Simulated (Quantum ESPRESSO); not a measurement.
## YS (Fm-3m): functionals and potentials for phonons

Wanted: the same phonon run on YS (Fm-3m) at several levels.

Program: Quantum ESPRESSO 7.5. Level of theory: DFT LDA, scalar-relativistic, plane waves, PseudoDojo norm-conserving pseudopotentials. Results are calculated unless marked as measured.

### Step 1. Set-up

Symmetry: Fm-3m, No. 225, cubic system. Conventional cell: a = 5.487 Å, b = 5.487 Å, c = 5.487 Å, α = 90.00°, β = 90.00°, γ = 90.00°. Nearest to Y lie 6 S at 2.74 Å. S has 6 Y at 2.74 Å nearest. Farther neighbours and most contacts between anions are not listed.

### Step 2. A first look

Before anything dear is run, a loose run with smearing shows whether this is a metal and how far the cell is from rest.

Input file probe.in:

```
&CONTROL
  calculation = 'scf'
  prefix      = 'x'
  outdir      = './tmp'
  pseudo_dir  = './pseudo'
  tprnfor     = .true.
  tstress     = .true.
  verbosity   = 'high'
/
&SYSTEM
  ibrav       = 0
  nat         = 2
  ntyp        = 2
  ecutwfc     = 72.0
  occupations = 'smearing'
  smearing    = 'gaussian'
  degauss     = 0.01
/
&ELECTRONS
  conv_thr         = 1.0d-07
  mixing_beta      = 0.7
  electron_maxstep = 100
/
ATOMIC_SPECIES
 Y      88.9058  Y.upf
 S      32.0600  S.upf
CELL_PARAMETERS angstrom
     0.000000000    2.743650000    2.743650000
     2.743650000    0.000000000    2.743650000
     2.743650000    2.743650000    0.000000000
ATOMIC_POSITIONS crystal
 Y      0.500000000   0.500000000   0.500000000
 S      0.000000000   0.000000000   0.000000000
K_POINTS automatic
 6 6 6 0 0 0
```

Started as:

```bash
$ OMP_NUM_THREADS=1 mpirun -n 4 pw.x -nk 4 -in probe.in > probe.out
```

The log of the run:

```text
[banners, grids, parts of the stress and lines that vanish by symmetry left out]
Program PWSCF v.7.5
     Message from routine setup:
     using ibrav=0 with symmetry is DISCOURAGED, use correct ibrav instead
[...]
kinetic-energy cutoff     =      72.0000  Ry
     charge density cutoff     =     288.0000  Ry
     scf convergence threshold =      1.0E-07
[...]
Exchange-correlation= SLA  PW   NOGX NOGC
                           (   1   4   0   0   0   0   0)
[...]
48 Sym. Ops., with inversion, found
[...]
(     0          1          0      )
                  (     0          0          1      )
[...]
( -0.0000000  1.0000000  0.0000000 )
                  ( -0.0000000  0.0000000  1.0000000 )
[...]
(     1          0         -1      )
                  (     0          0         -1      )
[...]
(  0.0000000 -1.0000000 -0.0000000 )
[...]
(    -1          1          0      )
                  (     0          1         -1      )
[...]
( -1.0000000  0.0000000 -0.0000000 )
                  ( -0.0000000  1.0000000 -0.0000000 )
[...]
number of k points=    16  Gaussian smearing, width (Ry)=  0.0100
[...]
End of self-consistent calculation
[...]
the Fermi energy is    12.4204 ev
!    total energy              =    -104.15865098 Ry
[...]
convergence has been achieved in   8 iterations
[...]
atom    1 type  1   force =     0.00000000    0.00000000   -0.00000000
     atom    2 type  2   force =     0.00000000   -0.00000000   -0.00000000
[...]
Total force =     0.000000     Total SCF correction =     0.000000
[...]
total   stress  (Ry/bohr**3)                   (kbar)     P=      -39.68
[...]
XML data file, charge density, pseudopotentials, collected wavefunctions

   JOB DONE.
```

Elapsed: 4.7 s, on 4 MPI ranks of Intel Xeon at 2.70GHz, shared host; 17 s of CPU time.

Numbers from this step:

- volume per atom: 20.65 Å³
- pressure: -3.968 GPa
- gap on the k-mesh: 0 eV

No gap opens on this mesh, so smearing is kept; the start stands at -4.0 GPa.

### Step 3. Relaxation

The relaxation runs at a cutoff a fifth above that of the response, since stress converges more slowly with the basis than frequencies do. Forces and stress are brought to rest with tight thresholds.

Input file relax.in:

```
&CONTROL
  calculation   = 'vc-relax'
  prefix        = 'x'
  outdir        = './tmp'
  pseudo_dir    = './pseudo'
  tprnfor       = .true.
  tstress       = .true.
  forc_conv_thr = 2.0d-05
  etot_conv_thr = 1.0d-07
  nstep         = 40
/
&SYSTEM
  ibrav       = 0
  nat         = 2
  ntyp        = 2
  ecutwfc     = 86
  occupations = 'smearing'
  smearing    = 'mv'
  degauss     = 0.02
/
&ELECTRONS
  conv_thr         = 1.0d-11
  mixing_beta      = 0.7
  electron_maxstep = 100
/
&IONS
/
&CELL
  press_conv_thr = 0.2
/
ATOMIC_SPECIES
 Y      88.9058  Y.upf
 S      32.0600  S.upf
CELL_PARAMETERS angstrom
     0.000000000    2.743650000    2.743650000
     2.743650000    0.000000000    2.743650000
     2.743650000    2.743650000    0.000000000
ATOMIC_POSITIONS crystal
 Y      0.500000000   0.500000000   0.500000000
 S      0.000000000   0.000000000   0.000000000
K_POINTS automatic
 12 12 12 0 0 0
```

Started as:

```bash
$ OMP_NUM_THREADS=1 mpirun -n 4 pw.x -nk 4 -in relax.in > relax.out
```

The log of the run:

```text
[banners, grids, parts of the stress and lines that vanish by symmetry left out]
[banner, memory and clock lines left out]
Program PWSCF v.7.5

[...]
kinetic-energy cutoff     =      86.0000  Ry
     charge density cutoff     =     344.0000  Ry
     scf convergence threshold =      1.0E-11
[...]
energy convergence thresh.=      1.0E-07
     force convergence thresh. =      2.0E-05
     press convergence thresh. =      2.0E-01
     Exchange-correlation= SLA  PW   NOGX NOGC
                           (   1   4   0   0   0   0   0)
[...]
48 Sym. Ops., with inversion, found
[...]
number of k points=    72  Marzari-Vanderbilt smearing, width (Ry)=  0.0200
[...]
End of self-consistent calculation
[...]
the Fermi energy is    12.3165 ev
!    total energy              =    -104.15674557 Ry
[...]
convergence has been achieved in  12 iterations
[...]
atom    1 type  1   force =     0.00000000    0.00000000   -0.00000000
     atom    2 type  2   force =    -0.00000000    0.00000000   -0.00000000
     Total force =     0.000000     Total SCF correction =     0.000000
[...]
total   stress  (Ry/bohr**3)                   (kbar)     P=      -39.22
[...]
number of bfgs steps    =   0
[...]
CELL_PARAMETERS (angstrom)
[...]
ATOMIC_POSITIONS (crystal)
Y                0.5000000000        0.5000000000        0.5000000000
S                0.0000000000       -0.0000000000        0.0000000000
[...]
New effective cutoffs (rho, wfc):  348.28   87.14
[...]
End of self-consistent calculation
[...]
the Fermi energy is    12.5815 ev
!    total energy              =    -104.15786118 Ry
[...]
convergence has been achieved in   7 iterations
[...]
atom    1 type  1   force =     0.00000000    0.00000000    0.00000000
     atom    2 type  2   force =    -0.00000000   -0.00000000    0.00000000
     Total force =     0.000000     Total SCF correction =     0.000000
[...]
total   stress  (Ry/bohr**3)                   (kbar)     P=      -19.70
[...]
number of bfgs steps    =   1
[...]
CELL_PARAMETERS (angstrom)
[...]
ATOMIC_POSITIONS (crystal)
Y                0.5000000000        0.5000000000        0.5000000000
S                0.0000000000        0.0000000000       -0.0000000000
[...]
New effective cutoffs (rho, wfc):  352.92   88.30
[...]
End of self-consistent calculation
[...]
the Fermi energy is    12.8473 ev
!    total energy              =    -104.15820203 Ry
[...]
convergence has been achieved in   8 iterations
[...]
atom    1 type  1   force =    -0.00000000   -0.00000000   -0.00000000
     atom    2 type  2   force =     0.00000000    0.00000000    0.00000000
     Total force =     0.000000     Total SCF correction =     0.000000
[...]
total   stress  (Ry/bohr**3)                   (kbar)     P=        1.40
[...]
number of bfgs steps    =   2
[...]
CELL_PARAMETERS (angstrom)
[...]
ATOMIC_POSITIONS (crystal)
[...]
New effective cutoffs (rho, wfc):  352.61   88.22
[...]
End of self-consistent calculation
[...]
the Fermi energy is    12.8297 ev
!    total energy              =    -104.15820365 Ry
[...]
convergence has been achieved in   6 iterations
[...]
atom    1 type  1   force =     0.00000000    0.00000000    0.00000000
     atom    2 type  2   force =     0.00000000    0.00000000    0.00000000
     Total force =     0.000000     Total SCF correction =     0.000000
[...]
total   stress  (Ry/bohr**3)                   (kbar)     P=       -0.04
[...]
number of bfgs steps    =   3
[...]
small trust_radius: resetting bfgs history
[...]
CELL_PARAMETERS (angstrom)
[...]
ATOMIC_POSITIONS (crystal)
[...]
New effective cutoffs (rho, wfc):  352.62   88.23
[...]
End of self-consistent calculation
[...]
the Fermi energy is    12.8300 ev
!    total energy              =    -104.15820365 Ry
[...]
convergence has been achieved in   3 iterations
[...]
atom    1 type  1   force =    -0.00000000    0.00000000    0.00000000
     atom    2 type  2   force =    -0.00000000    0.00000000    0.00000000
     Total force =     0.000000     Total SCF correction =     0.000000
[...]
total   stress  (Ry/bohr**3)                   (kbar)     P=       -0.02
[...]
bfgs converged in   5 scf cycles and   4 bfgs steps
[...]
End of BFGS Geometry Optimization
     Final enthalpy           =    -104.1582036524 Ry
     File ./tmp/x.bfgs deleted, as requested
[...]
CELL_PARAMETERS (angstrom)
[...]
ATOMIC_POSITIONS (crystal)
Y                0.5000000000        0.5000000000        0.5000000000
S                0.0000000000        0.0000000000       -0.0000000000
[...]
Final scf calculation at the relaxed structure.
[...]
kinetic-energy cutoff     =      86.0000  Ry
     charge density cutoff     =     344.0000  Ry
     scf convergence threshold =      1.0E-13
[...]
press convergence thresh. =      2.0E-01
     Exchange-correlation= SLA  PW   NOGX NOGC
                           (   1   4   0   0   0   0   0)
[...]
48 Sym. Ops., with inversion, found
[...]
number of k points=    72  Marzari-Vanderbilt smearing, width (Ry)=  0.0200
[...]
c_bands:  1 eigenvalues not converged
     c_bands:  1 eigenvalues not converged
     c_bands:  1 eigenvalues not converged
[...]
End of self-consistent calculation
[...]
the Fermi energy is    12.8300 ev
!    total energy              =    -104.15819999 Ry
[...]
convergence has been achieved in  14 iterations
[...]
atom    1 type  1   force =    -0.00000000    0.00000000    0.00000000
     atom    2 type  2   force =     0.00000000   -0.00000000   -0.00000000
     Total force =     0.000000     Total SCF correction =     0.000000
[...]
total   stress  (Ry/bohr**3)                   (kbar)     P=       -0.01
[...]
XML data file, charge density, pseudopotentials, collected wavefunctions
```

Elapsed: 2 min, on 4 MPI ranks.

The steps of the relaxation:

| step | energy less that of the first step (eV) | largest force (eV/Å) | pressure (GPa) | volume (Å³) |
| --- | --- | --- | --- | --- |
| 1 | 0.0000 | 0.0000 | -3.92 | 41.31 |
| 2 | -0.0152 | 0.0000 | -1.97 | 40.49 |
| 3 | -0.0198 | 0.0000 | 0.14 | 39.69 |
| 4 | -0.0198 | 0.0000 | 0.00 | 39.74 |
| 5 | -0.0198 | 0.0000 | 0.00 | 39.74 |
| 6 | -0.0198 | 0.0000 | 0.00 | 39.74 |

| conventional cell, symmetrised | before | after | change |
| --- | --- | --- | --- |
| a (Å) | 5.487 | 5.417 | -1.3 % |
| b (Å) | 5.487 | 5.417 | -1.3 % |
| c (Å) | 5.487 | 5.417 | -1.3 % |
| volume (Å³/atom) | 20.65 | 19.87 | -3.8 % |

The relaxed structure:

```
Y S
1.0
     0.00000    2.70855    2.70855
     2.70855    0.00000    2.70855
     2.70855    2.70855    0.00000
Y S
1 1
Direct
  0.50000 0.50000 0.50000
  0.00000 0.00000 0.00000
```

The last row of the table of steps is pw.x's closing run on a basis chosen anew for the final cell, so its energy can jump.

Read from the output:

- volume per atom: 19.87 Å³
- pressure: -0.001 GPa

The volume changes by -3.8 % from the cell with which this run began.

### Step 4. Ground state

The response is built on this ground state, so it is converged far tighter than an energy would need. Smearing stays on, as the first look found no gap above 0.3 eV.

Input file scf.in:

```
&CONTROL
  calculation = 'scf'
  prefix      = 'x'
  outdir      = './tmp'
  pseudo_dir  = './pseudo'
  tprnfor     = .true.
  tstress     = .true.
/
&SYSTEM
  ibrav       = 0
  nat         = 2
  ntyp        = 2
  ecutwfc     = 72.0
  occupations = 'smearing'
  smearing    = 'mv'
  degauss     = 0.02
/
&ELECTRONS
  conv_thr         = 1.0d-12
  mixing_beta      = 0.7
  electron_maxstep = 100
/
ATOMIC_SPECIES
 Y      88.9058  Y.upf
 S      32.0600  S.upf
CELL_PARAMETERS angstrom
     0.000000000    2.708549389    2.708549389
     2.708549389    0.000000000    2.708549389
     2.708549389    2.708549389    0.000000000
ATOMIC_POSITIONS crystal
 Y      0.500000000   0.500000000   0.500000000
 S      0.000000000   0.000000000   0.000000000
K_POINTS automatic
 12 12 12 0 0 0
```

Started as:

```bash
$ OMP_NUM_THREADS=1 mpirun -n 4 pw.x -nk 4 -in scf.in > scf.out
```

The log of the run:

```text
[banners, grids, parts of the stress and lines that vanish by symmetry left out]
[banner, memory and clock lines left out]
Program PWSCF v.7.5

[...]
kinetic-energy cutoff     =      72.0000  Ry
     charge density cutoff     =     288.0000  Ry
     scf convergence threshold =      1.0E-12
[...]
Exchange-correlation= SLA  PW   NOGX NOGC
                           (   1   4   0   0   0   0   0)
[...]
48 Sym. Ops., with inversion, found
[...]
number of k points=    72  Marzari-Vanderbilt smearing, width (Ry)=  0.0200
[...]
End of self-consistent calculation
[...]
the Fermi energy is    12.8300 ev
!    total energy              =    -104.15817743 Ry
[...]
convergence has been achieved in  12 iterations
[...]
atom    1 type  1   force =    -0.00000000    0.00000000    0.00000000
     atom    2 type  2   force =     0.00000000   -0.00000000   -0.00000000
     Total force =     0.000000     Total SCF correction =     0.000000
[...]
total   stress  (Ry/bohr**3)                   (kbar)     P=       -0.15
[...]
XML data file, charge density, pseudopotentials, collected wavefunctions
```

The job ended after 15 s (4 MPI ranks).

Numbers from this step:

| Quantity | Value |
| --- | --- |
| pressure | -0.015 GPa |

The cell stands at -0.015 GPa, close enough for phonons.

### Step 5. Zone-centre response

At q = 0 one unit cell holds all displacements; symmetry groups them into irreducible representations that are solved one by one. With smeared occupations no response to a homogeneous field can be asked.

Input file ph.in:

```
phonons
&INPUTPH
  prefix       = 'x'
  outdir       = './tmp'
  fildyn       = 'g.dyn'
  tr2_ph       = 1.0d-18
  alpha_mix(1) = 0.4
  nmix_ph      = 8
/
0.000000000000 0.000000000000 0.000000000000
```

Started as:

```bash
$ OMP_NUM_THREADS=1 mpirun -n 4 ph.x -nk 4 -in ph.in > ph.out
```

The log of the run:

```text
[banners, grids, parts of the stress and lines that vanish by symmetry left out]
[banner, memory and clock lines left out]
Program PHONON v.7.5

     ./tmp/x.save/

     IMPORTANT: XC functional enforced from input :
     Exchange-correlation= PW
                           (   1   4   0   0   0   0   0)
     Any further DFT definition will be discarded
     Please, verify this is what you really want

     G-vector sticks info

     Reading collected, re-writing distributed wavefunctions in ./tmp/

     Number and degeneracy of irreps per q-point
       N         xq(1)         xq(2)         xq(3)   N irreps
       1   0.000000000   0.000000000   0.000000000       2
        3   3

     Calculation of q =    0.0000000   0.0000000   0.0000000

Possibly too few bands at point    1   0.00000   0.00000   0.00000

     phonons

     bravais-lattice index     =            0
     lattice parameter (alat)  =       7.2385  a.u.
     unit-cell volume          =     268.1865 (a.u.)^3
     number of atoms/cell      =            2
     number of atomic types    =            2
     kinetic-energy cut-off    =      72.0000  Ry
     charge density cut-off    =     288.0000  Ry
     convergence threshold     =      1.0E-18
     beta                      =       0.4000
     number of iterations used =            8
     Exchange-correlation= PW
                           (   1   4   0   0   0   0   0)

     celldm(1)=    7.23853  celldm(2)=    0.00000  celldm(3)=    0.00000
     celldm(4)=    0.00000  celldm(5)=    0.00000  celldm(6)=    0.00000

     crystal axes: (cart. coord. in units of alat)
               a(1) = (  0.0000  0.7071  0.7071 )
               a(2) = (  0.7071  0.0000  0.7071 )
               a(3) = (  0.7071  0.7071  0.0000 )

     reciprocal axes: (cart. coord. in units 2 pi/alat)
               b(1) = ( -0.7071  0.7071  0.7071 )
               b(2) = (  0.7071 -0.7071  0.7071 )
               b(3) = (  0.7071  0.7071 -0.7071 )

     Atoms inside the unit cell:

     Cartesian axes

     site n.  atom      mass           positions (alat units)
        1  Y      88.9058   tau(    1) = (    0.70711    0.70711    0.70711  )
        2  S      32.0600   tau(    2) = (    0.00000    0.00000    0.00000  )

     Computing dynamical matrix for
                    q = (   0.0000000   0.0000000   0.0000000 )

     49 Sym.Ops. (with q -> -q+G )

     G cutoff =  382.2381  (  22219 G-vectors)     FFT grid: ( 40, 40, 40)

     number of k points=    72  Marzari-Vanderbilt smearing, width (Ry)=  0.0200
                       cart. coord. in units 2pi/alat
        k(    1) = (   0.0000000   0.0000000   0.0000000), wk =   0.0011574
        k(    2) = (   0.0589256   0.0589256  -0.0589256), wk =   0.0092593
        k(    3) = (   0.1178511   0.1178511  -0.1178511), wk =   0.0092593
        [... further k-points left out ...]

     PseudoPot. # 1 for Y  read from file:
     ./pseudo/Y.upf
     Pseudo is Norm-conserving + core correction, Zval = 11.0
     Using radial grid of 1724 points,  6 beta functions with:
                l(1) =   0
                l(2) =   0
                l(3) =   1
                l(4) =   1
                l(5) =   2
                l(6) =   2

     PseudoPot. # 2 for S  read from file:
     ./pseudo/S.upf
     Pseudo is Norm-conserving + core correction, Zval =  6.0
     Using radial grid of 1132 points,  6 beta functions with:
                l(1) =   0
                l(2) =   0
                l(3) =   1
                l(4) =   1
                l(5) =   2
                l(6) =   2

     Mode symmetry, O_h (m-3m)  point group:

     Atomic displacements:
     There are    2 irreducible representations

     Representation     1      3 modes -  To be done

     Representation     2      3 modes -  To be done

     Alpha used in Ewald sum =   2.8000

     Representation #   1 modes #   1   2   3

     Self-consistent Calculation
      iter #   1   av.it.:   5.9
      thresh= 1.000E-02 alpha_mix =  0.400 |ddv_scf|^2 =  1.969E-07
      iter #   2   av.it.:  11.0
      thresh= 4.437E-05 alpha_mix =  0.400 |ddv_scf|^2 =  1.045E-08
      iter #   3   av.it.:  11.1
      thresh= 1.022E-05 alpha_mix =  0.400 |ddv_scf|^2 =  5.990E-10
      iter #   4   av.it.:  11.6
      thresh= 2.448E-06 alpha_mix =  0.400 |ddv_scf|^2 =  1.125E-11
      iter #   5   av.it.:  11.8
      thresh= 3.354E-07 alpha_mix =  0.400 |ddv_scf|^2 =  3.252E-13
      iter #   6   av.it.:  11.4
      thresh= 5.703E-08 alpha_mix =  0.400 |ddv_scf|^2 =  3.992E-14
      iter #   7   av.it.:  11.9
      thresh= 1.998E-08 alpha_mix =  0.400 |ddv_scf|^2 =  2.582E-16
      iter #   8   av.it.:  12.1
      thresh= 1.607E-09 alpha_mix =  0.400 |ddv_scf|^2 =  8.919E-19

     End of self-consistent calculation

     Convergence has been achieved

     Representation #   2 modes #   4   5   6

     Self-consistent Calculation
      iter #   1   av.it.:   6.8
      thresh= 1.000E-02 alpha_mix =  0.400 |ddv_scf|^2 =  9.202E-07
      iter #   2   av.it.:  11.4
      thresh= 9.593E-05 alpha_mix =  0.400 |ddv_scf|^2 =  5.307E-08
      iter #   3   av.it.:  11.4
      thresh= 2.304E-05 alpha_mix =  0.400 |ddv_scf|^2 =  1.669E-09
      iter #   4   av.it.:  11.8
      thresh= 4.085E-06 alpha_mix =  0.400 |ddv_scf|^2 =  8.373E-11
      iter #   5   av.it.:  12.1
      thresh= 9.150E-07 alpha_mix =  0.400 |ddv_scf|^2 =  1.128E-12
      iter #   6   av.it.:  11.8
      thresh= 1.062E-07 alpha_mix =  0.400 |ddv_scf|^2 =  1.288E-13
      iter #   7   av.it.:  12.4
      thresh= 3.589E-08 alpha_mix =  0.400 |ddv_scf|^2 =  3.313E-16
      iter #   8   av.it.:  11.8
      thresh= 1.820E-09 alpha_mix =  0.400 |ddv_scf|^2 =  3.147E-18
      iter #   9   av.it.:  11.7
      thresh= 1.774E-10 alpha_mix =  0.400 |ddv_scf|^2 =  9.383E-20

     End of self-consistent calculation

     Convergence has been achieved

     Number of q in the star =    1
     List of q in the star:
          1   0.000000000   0.000000000   0.000000000

     Diagonalizing the dynamical matrix

     q = (    0.000000000   0.000000000   0.000000000 )

 **************************************************************************
     freq (    1) =       0.039342 [THz] =       1.312302 [cm-1]
     freq (    2) =       0.039342 [THz] =       1.312302 [cm-1]
     freq (    3) =       0.039342 [THz] =       1.312302 [cm-1]
     freq (    4) =       9.262829 [THz] =     308.974732 [cm-1]
     freq (    5) =       9.262829 [THz] =     308.974732 [cm-1]
     freq (    6) =       9.262829 [THz] =     308.974732 [cm-1]
 **************************************************************************

     Mode symmetry, O_h (m-3m)  point group:

     freq (   1-   3) =          1.3  [cm-1]   --> T_1u G_15  G_4- I
     freq (   4-   6) =        309.0  [cm-1]   --> T_1u G_15  G_4- I
```

The job ended after 2.6 min (4 MPI ranks).

This step gave:

```
largest acoustic frequency at the zone centre before the sum rule : 1.31 cm⁻¹
highest optical zone-centre mode (no LO-TO term)                  : 309.0 cm⁻¹
lowest optical zone-centre mode                                   : 309.0 cm⁻¹
```

The acoustic modes at Γ come out as far as 1.3 cm⁻¹ from zero, where they should vanish, a small numerical error.

(Continued in part 2 of 3.)

[Host names and launcher messages were left out of these logs when they were recorded.]

[Logs are printed without paths, hosts, clocks, repeated set-up lines and the standing remarks that a program may print on its own settings, such as how far it seeks lower states.]

[Hosts, paths, dates, database ids (printed as entryN), source tags and the programs' standing remarks are cut or masked in the printed files.]
